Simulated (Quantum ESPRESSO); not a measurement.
# Bands by layer and vacuum level of the (100) face of bcc Ba (4-atom slab), part 2 of 2

Aim: the bands that angle-resolved photoemission would see on the (100) face of bcc Ba (4-atom slab), and the vacuum level.

Quantum ESPRESSO 7.5; DFT, PBE, plane waves, ultrasoft GBRV pseudopotentials, scalar-relativistic (the session's first sound run).

So far. Step 8 (Projected DOS and spectra): At the Fermi level the DOS is 6.41 states/eV a cell, and on the broadened curves Ba 5d holds 73 % of the total there.

### 9. Bands by layer

The bands are solved at chosen points on the fixed potential, and their plane-wave coefficients give each state's share by layer.

Contents of bands.in:

```
&control
  calculation = 'bands'
  prefix = 'pes'
  outdir = './tmp'
  pseudo_dir = './pp'
  verbosity = 'high'
/
&system
  ibrav = 0
  nat = 4
  ntyp = 1
  ecutwfc = 40.0
  ecutrho = 200.0
  occupations = 'smearing'
  nbnd = 36
  smearing = 'fd'
  degauss = 0.00367
/
&electrons
  conv_thr = 2.4e-08
  mixing_beta = 0.3
  electron_maxstep = 120
  mixing_mode = 'local-TF'
  diago_full_acc = .true.
/
ATOMIC_SPECIES
Ba 137.3270 ba_pbe_v1.uspp.F.UPF
CELL_PARAMETERS angstrom
 5.012999940 0.000000000 0.000000000
 0.000000000 5.012999940 0.000000000
 0.000000000 0.000000000 20.519502120
ATOMIC_POSITIONS crystal
Ba 1.000000000 1.000000000 0.688580550
Ba 0.500000000 0.500000000 0.561076050
Ba 1.000000000 1.000000000 0.438923950
Ba 0.500000000 0.500000000 0.311419450
K_POINTS crystal
48
 0.50000000 0.50000000 0.00000000 1
 0.47500000 0.47500000 0.00000000 1
 0.45000000 0.45000000 0.00000000 1
 0.42500000 0.42500000 0.00000000 1
 0.40000000 0.40000000 0.00000000 1
 0.37500000 0.37500000 0.00000000 1
 ! [... 40 more points ...]
 0.50000000 0.42857143 0.00000000 1
 0.50000000 0.46428571 0.00000000 1
```

The run is started by

```sh
> OMP_NUM_THREADS=1 mpirun -n 4 pw.x -nk 4 -in bands.in > bands.out
```

The job ended after 68 s (4 MPI ranks of Intel Xeon 6975P-C (Granite Rapids), shared host).

A(k,E), total over k along the path and E. Zero: Fermi level.

Values in eV⁻¹, 12 rows by 16 columns, each cell a mean:
```
2.70 2.53 2.58 2.89 4.21 5.73 6.08 5.95 5.32 4.38 3.62 3.36 2.94 2.55 2.49 2.70
4.51 4.42 4.53 5.23 5.83 5.36 4.86 5.05 5.75 6.47 6.64 6.56 6.08 4.97 4.48 4.51
6.09 6.42 6.55 5.75 4.26 3.49 3.21 3.31 3.63 4.11 4.65 4.83 5.07 5.66 6.21 6.09
3.39 3.40 3.15 2.81 2.97 2.92 2.82 2.86 2.89 2.72 2.62 2.73 3.48 4.09 3.67 3.39
0.71 0.81 1.25 1.65 1.42 1.34 1.33 1.34 1.45 1.80 2.17 2.10 1.44 0.84 0.70 0.71
0.18 0.19 0.23 0.54 1.13 1.40 1.44 1.44 1.27 0.82 0.33 0.26 0.23 0.20 0.18 0.18
0.09 0.10 0.10 0.13 0.19 0.35 0.51 0.42 0.24 0.15 0.12 0.11 0.11 0.10 0.09 0.09
0.06 0.06 0.06 0.07 0.08 0.10 0.10 0.10 0.09 0.07 0.07 0.07 0.06 0.06 0.06 0.06
0.04 0.04 0.04 0.05 0.05 0.05 0.06 0.06 0.05 0.05 0.05 0.04 0.04 0.04 0.04 0.04
0.03 0.03 0.03 0.03 0.03 0.04 0.04 0.04 0.04 0.03 0.03 0.03 0.03 0.03 0.03 0.03
0.02 0.02 0.02 0.03 0.03 0.03 0.03 0.03 0.03 0.03 0.02 0.02 0.02 0.02 0.02 0.02
0.02 0.02 0.02 0.02 0.02 0.02 0.02 0.02 0.02 0.02 0.02 0.02 0.02 0.02 0.02 0.02
```
Columns: k along the path (Å⁻¹) from 0 to 2.14; rows upwards: E (eV) from -7.7 to 2.65.

A(k,E), top over k along the path and E. Zero: Fermi level.

Ten even steps from '_' (0.01 eV⁻¹) to '@' (2.81 eV⁻¹), each cell a mean:
```
::::::::::::::--==++**++++++++++============----::::::::::::
++++========----==++**######******++====--------========++++
%%%%##**++++**##%%%%####****####%%%%@@@@@@@@@@%%##****##%%%%
--==++**####%%%%**++==========++++************######**++==--
######%%%%##**++++++==========++++++++**************########
************++====----------------------------==++**####****
----------::::::----::::::::::::::::::--::::--==++==--------
..........::::......::::::::::::..::::--======--::..........
__________....::::..............::::::......________________
______________......::::::::::........______________________
__________________..............____________________________
____________________________________________________________
____________________________________________________________
____________________________________________________________
____________________________________________________________
____________________________________________________________
____________________________________________________________
____________________________________________________________
____________________________________________________________
____________________________________________________________
____________________________________________________________
____________________________________________________________
```
Columns: k along the path (Å⁻¹) from 0 to 2.14; rows upwards: E (eV) from -7.7 to 2.65.

A(k,E), middle over k along the path and E. Zero: Fermi level.

Values in eV⁻¹, 12 rows by 16 columns, each cell a mean:
```
0.39 0.43 0.58 0.75 1.27 1.86 2.08 1.96 1.68 1.43 1.20 1.10 0.95 0.62 0.41 0.39
0.77 0.73 0.80 1.06 1.46 1.58 1.46 1.53 1.67 1.83 1.84 1.78 1.48 0.99 0.75 0.77
2.19 2.27 2.23 1.96 1.20 0.69 0.53 0.58 0.79 1.08 1.33 1.43 1.59 1.88 2.19 2.19
1.24 1.23 1.10 1.04 1.21 1.23 1.20 1.21 1.21 1.06 0.88 0.85 1.16 1.47 1.35 1.24
0.29 0.34 0.52 0.54 0.37 0.39 0.43 0.41 0.39 0.55 0.83 0.88 0.61 0.34 0.28 0.29
0.06 0.07 0.08 0.23 0.47 0.49 0.44 0.47 0.50 0.35 0.12 0.09 0.08 0.07 0.06 0.06
0.03 0.03 0.03 0.04 0.07 0.14 0.22 0.18 0.09 0.05 0.04 0.04 0.04 0.03 0.03 0.03
0.02 0.02 0.02 0.02 0.03 0.03 0.04 0.04 0.03 0.03 0.02 0.02 0.02 0.02 0.02 0.02
0.01 0.01 0.01 0.02 0.02 0.02 0.02 0.02 0.02 0.02 0.01 0.01 0.01 0.01 0.01 0.01
0.01 0.01 0.01 0.01 0.01 0.01 0.01 0.01 0.01 0.01 0.01 0.01 0.01 0.01 0.01 0.01
0.01 0.01 0.01 0.01 0.01 0.01 0.01 0.01 0.01 0.01 0.01 0.01 0.01 0.01 0.01 0.01
0.01 0.01 0.01 0.01 0.01 0.01 0.01 0.01 0.01 0.01 0.01 0.01 0.01 0.01 0.01 0.01
```
Columns: k along the path (Å⁻¹) from 0 to 2.14; rows upwards: E (eV) from -7.7 to 2.65.

Peaks of A(k,E) at the labelled points: for each region the eleven nearest the zero at most, each over 6 % of that point's highest, and the highest may be left out; weight and spread sum the levels within three half widths or 0.3 eV, so near peaks share levels. Peaks of the spectral function, the first 40 of 51 rows:

```
point  weight on  E (eV)  A (1/eV)  weight near the peak  rms spread of levels (eV)
    M      total   -0.56      3.87                     2                          0
    M      total    0.42     7.845                     8                      0.269
    M      total    0.76      5.44                     6                      0.189
    M      total    1.56     6.919                     6                      0.286
    M      total    2.14     4.214                     4                      0.277
    M        top   -0.56     1.059                 0.507                          0
    M        top    0.42      2.75                 2.526                      0.235
    M        top    1.56     3.079                 2.681                      0.282
    M        top    2.14     1.765                 1.715                      0.277
    M     middle   -0.58     1.754                 0.986                          0
    M     middle    0.46     2.366                 2.945                      0.279
    M     middle     0.8      2.73                 2.474                      0.195
    M     middle    1.58     0.719                 0.571                      0.287
    M     middle    2.14     0.611                 0.514                      0.275
    Γ      total   -2.46      1.83                     1                          0
    Γ      total   -1.78     1.943                     1                          0
    Γ      total   -0.82     2.439                     3                      0.224
    Γ      total   -0.38     3.764                     4                      0.349
    Γ      total    0.14     2.778                     5                      0.471
    Γ      total    0.68     4.318                     4                       0.32
    Γ      total       1     3.419                     3                      0.172
    Γ      total    1.66     7.874                     8                      0.262
    Γ      total    2.22     8.722                    10                      0.294
    Γ        top   -2.46     0.494                 0.253                          0
    Γ        top   -1.78     0.795                 0.436                          0
    Γ        top   -0.84     0.748                 0.763                      0.236
    Γ        top   -0.38     0.942                 1.191                       0.39
    Γ        top    0.14     1.068                 1.746                      0.437
    Γ        top    0.68     1.766                 1.619                       0.31
    Γ        top    1.64     2.679                 2.379                      0.255
    Γ        top    2.22     2.347                 3.015                      0.306
    Γ     middle   -2.46     0.838                 0.493                          0
    Γ     middle   -1.78     0.345                 0.127                          0
    Γ     middle   -0.38     1.861                 1.611                      0.263
    Γ     middle    1.06     0.961                 0.857                       0.33
    Γ     middle    1.66     2.396                 2.594                      0.247
    Γ     middle     2.2     3.002                 3.324                      0.277
    X      total   -0.78     6.145                     4                      0.059
    X      total    0.38     4.619                     6                      0.251
    X      total    0.88     6.977                     8                       0.38
```

States with weight above 0.08 nearest the zero at M of the zone, within the window kept, -2.5 to 2.7 eV (levels that the program groups as degenerate share a row):

```
E (eV)  weight, total  weight, top  weight, middle
 -0.58           2.00         0.51            0.99
  0.06           2.00         0.76            0.47
  0.38           2.00         0.76            0.47
  0.47           2.00         0.70            0.60
  0.82           2.00         0.30            1.40
  1.51           2.00         0.97            0.06
  1.61           2.00         0.88            0.23
  2.16           2.00         0.84            0.28
```

States with weight above 0.08 nearest the zero at Γ of the zone, within the window kept, -2.5 to 2.7 eV (levels that the program groups as degenerate share a row):

```csv
E (eV),"weight, total","weight, top","weight, middle"
-1.78,1.00,0.44,0.13
-0.85,1.00,0.32,0.35
-0.43,1.00,0.20,0.59
-0.33,1.00,0.24,0.53
0.13,1.00,0.43,0.14
0.65,1.00,0.42,0.02
0.68,1.00,0.46,0.03
1.03,1.00,0.31,0.38
1.62,2.00,0.79,0.43
1.66,2.00,0.64,0.73
```

States with weight above 0.08 nearest the zero at X of the zone, within the window kept, -2.5 to 2.7 eV (levels that the program groups as degenerate share a row):

| E (eV) | weight, total | weight, top | weight, middle |
| --- | --- | --- | --- |
| -0.84 | 2.00 | 0.38 | 1.25 |
| -0.72 | 2.00 | 0.85 | 0.30 |
| 0.35 | 2.00 | 0.90 | 0.18 |
| 0.78 | 2.00 | 0.63 | 0.73 |
| 0.94 | 2.00 | 0.49 | 1.01 |
| 1.41 | 2.00 | 0.64 | 0.70 |
| 1.49 | 2.00 | 0.84 | 0.32 |
| 1.63 | 2.00 | 0.81 | 0.28 |
| 2.45 | 2.00 | 0.58 | 0.82 |

### 10. With spin–orbit coupling: self-consistent run

This step: DFT, PBE, plane waves, norm-conserving PseudoDojo pseudopotentials, with spin-orbit coupling (Quantum ESPRESSO 7.5).

Spin–orbit coupling splits and shifts levels of heavy atoms, so the bands are solved again with spinors.

Contents of scf.in:

```
&control
  calculation = 'scf'
  prefix = 'pes'
  outdir = './tmp'
  pseudo_dir = './pp'
  tprnfor = .true.
/
&system
  ibrav = 0
  nat = 4
  ntyp = 1
  ecutwfc = 44.0
  ecutrho = 176.0
  occupations = 'smearing'
  nbnd = 72
  smearing = 'fd'
  degauss = 0.00367
  noncolin = .true.
  lspinorb = .true.
/
&electrons
  conv_thr = 2.4e-08
  mixing_beta = 0.3
  electron_maxstep = 120
  mixing_mode = 'local-TF'
/
ATOMIC_SPECIES
Ba 137.3270 Ba.upf
CELL_PARAMETERS angstrom
 5.012999940 0.000000000 0.000000000
 0.000000000 5.012999940 0.000000000
 0.000000000 0.000000000 20.519502120
ATOMIC_POSITIONS crystal
Ba 1.000000000 1.000000000 0.688580550
Ba 0.500000000 0.500000000 0.561076050
Ba 1.000000000 1.000000000 0.438923950
Ba 0.500000000 0.500000000 0.311419450
K_POINTS automatic
8 8 1 0 0 0
```

The run is started by

```sh
> OMP_NUM_THREADS=1 mpirun -n 4 pw.x -nk 4 -in scf.in > scf.out
```

The job ended after 4.3 min (4 MPI ranks).

Numbers from this step:

```
free energy  : -3058.1111 eV
Fermi energy : 1.817 eV
```

### 11. With spin–orbit coupling: planar potential

Contents of pp.in:

```
&inputpp
  prefix = 'pes'
  outdir = './tmp'
  filplot = 'v.dat'
  plot_num = 11
/
```

Contents of average.in:

```
1
v.dat
1.0
400
3
3.779
```

The run is started by

```sh
> OMP_NUM_THREADS=1 pp.x -in pp.in > pp.out
> OMP_NUM_THREADS=1 average.x < average.in > average.out
```

Run time: 3.3 s. Hardware: 1 MPI rank.

This step gave:

```yaml
work_function_upper_face: 2.332 eV
work_function_lower_face: 2.332 eV
```

From the Fermi level. Table of planar mean, electrostatic potential by z:

z (Å), planar mean, electrostatic potential (eV) and a bar from the least value:
```
      0.0       2.33 ##############################
      0.5       2.33 ##############################
      1.0       2.33 ##############################
      1.5       2.33 ##############################
      2.0       2.32 ##############################
      2.5       2.31 ##############################
      3.0       2.27 ##############################
      3.5       2.19 ##############################
      4.0       2.02 #############################
      4.5       1.64 ############################
      5.0       0.81 ##########################
      5.5      -1.34 ####################
      6.0      -6.60 ######
      6.5      -8.85 
      7.0      -4.12 #############
      7.5      -0.63 ######################
      8.0      -0.77 ######################
      8.5      -4.81 ###########
      9.0      -8.53 #
      9.5      -5.10 ##########
     10.0      -1.05 #####################
     10.5      -0.99 #####################
     11.0      -4.88 ###########
     11.5      -8.54 #
     12.0      -5.03 ##########
     12.5      -0.85 #####################
     13.0      -0.58 ######################
     13.5      -3.91 #############
     14.0      -8.78 
     14.5      -6.81 #####
     15.0      -1.49 ####################
     15.5       0.76 ##########################
     16.0       1.61 ############################
     16.5       2.01 #############################
     17.0       2.19 ##############################
     17.5       2.27 ##############################
     18.0       2.31 ##############################
     18.5       2.32 ##############################
     19.0       2.33 ##############################
     19.5       2.33 ##############################
     20.0       2.33 ##############################
```

### 12. With spin–orbit coupling

The bands are solved at chosen points on the fixed potential.

Edit bands.in of step 9 so:

```diff
@@ -11,8 +11,10 @@
   ntyp = 1
-  ecutwfc = 40.0
-  ecutrho = 200.0
+  ecutwfc = 44.0
+  ecutrho = 176.0
   occupations = 'smearing'
-  nbnd = 36
+  nbnd = 72
   smearing = 'fd'
   degauss = 0.00367
+  noncolin = .true.
+  lspinorb = .true.
 /
@@ -26,3 +28,3 @@
 ATOMIC_SPECIES
-Ba 137.3270 ba_pbe_v1.uspp.F.UPF
+Ba 137.3270 Ba.upf
 CELL_PARAMETERS angstrom
@@ -37,3 +39,3 @@
 K_POINTS crystal
-48
+61
  0.50000000 0.50000000 0.00000000 1
@@ -44,4 +46,4 @@
  0.37500000 0.37500000 0.00000000 1
- ! [... 40 more points ...]
- 0.50000000 0.42857143 0.00000000 1
- 0.50000000 0.46428571 0.00000000 1
+ ! [... 53 more points ...]
+ 0.50000000 0.47500000 0.00000000 1
+ 0.50000000 0.50000000 0.00000000 1
```

The run is started by

```sh
> OMP_NUM_THREADS=1 mpirun -n 4 pw.x -nk 4 -in bands.in > bands.out
```

It took 11 min on 4 MPI ranks; 46 min of CPU time.

Electronic bands along the path, in eV, zero at the Fermi level; # counts the bands kept:

```csv
point,#5,#6,#7,#8,#9,#10,#11,#12
M,0.06,0.06,0.06,0.06,0.38,0.38,0.38,0.38
halfway,-0.21,-0.21,0.03,0.03,0.23,0.23,0.33,0.33
Γ,-0.85,-0.85,-0.43,-0.43,-0.33,-0.33,0.14,0.14
halfway,-0.65,-0.65,-0.25,-0.25,-0.04,-0.04,0.31,0.31
X,-0.72,-0.72,-0.72,-0.72,0.35,0.35,0.35,0.35
halfway,-0.24,-0.24,-0.21,-0.21,0.23,0.23,0.24,0.24
M,0.06,0.06,0.06,0.06,0.38,0.38,0.38,0.38
```

Of the bands kept, 6 cross the Fermi level on this path (spinor bands, one electron each).

### 13. What came out

```
work function : 2.33 eV
```

What this shows: The Fermi level of the (100) face of bcc Ba (4-atom slab) lies 2.33 eV below the vacuum. At 21.2 eV the valence spectrum has its highest listed peak within 10.8 eV at 0.3 eV (Ba 5d). At 1486.7 eV the valence spectrum has its highest listed peak within 13 eV at 0.3 eV (Ba 5d), and the deeper Ba 5p line at 14.5 eV is higher still (without the spin–orbit splitting that a measurement shows). The shell named is the one with most of the intensity, cross sections included, not always the one with most states there. In the main run, from 1486.7 eV towards hard X-rays the Ba 5s share grows by 11 points, as its cross section falls more slowly with photon energy than those of the shells it gains on. Small or evenly spaced maxima in the DOS and spectra can be ripples of the k-mesh or the slab's few quantum-well levels. The slab's own atoms span 7.7 Å, so bulk bands appear as a few quantum-well levels, and states of the two faces can mix.

[Logs are printed without paths, hosts, clocks, repeated set-up lines and the standing remarks that a program may print on its own settings, such as how far it seeks lower states.]

[Hosts, paths, dates, database ids (printed as entryN), source tags and the programs' standing remarks are cut or masked in the printed files.]

[Maps of the electrostatic potential energy from the unnamed code leave out the sawtooth potential of an applied field or a dipole correction, so their vacuum need not be flat; work functions include it.]
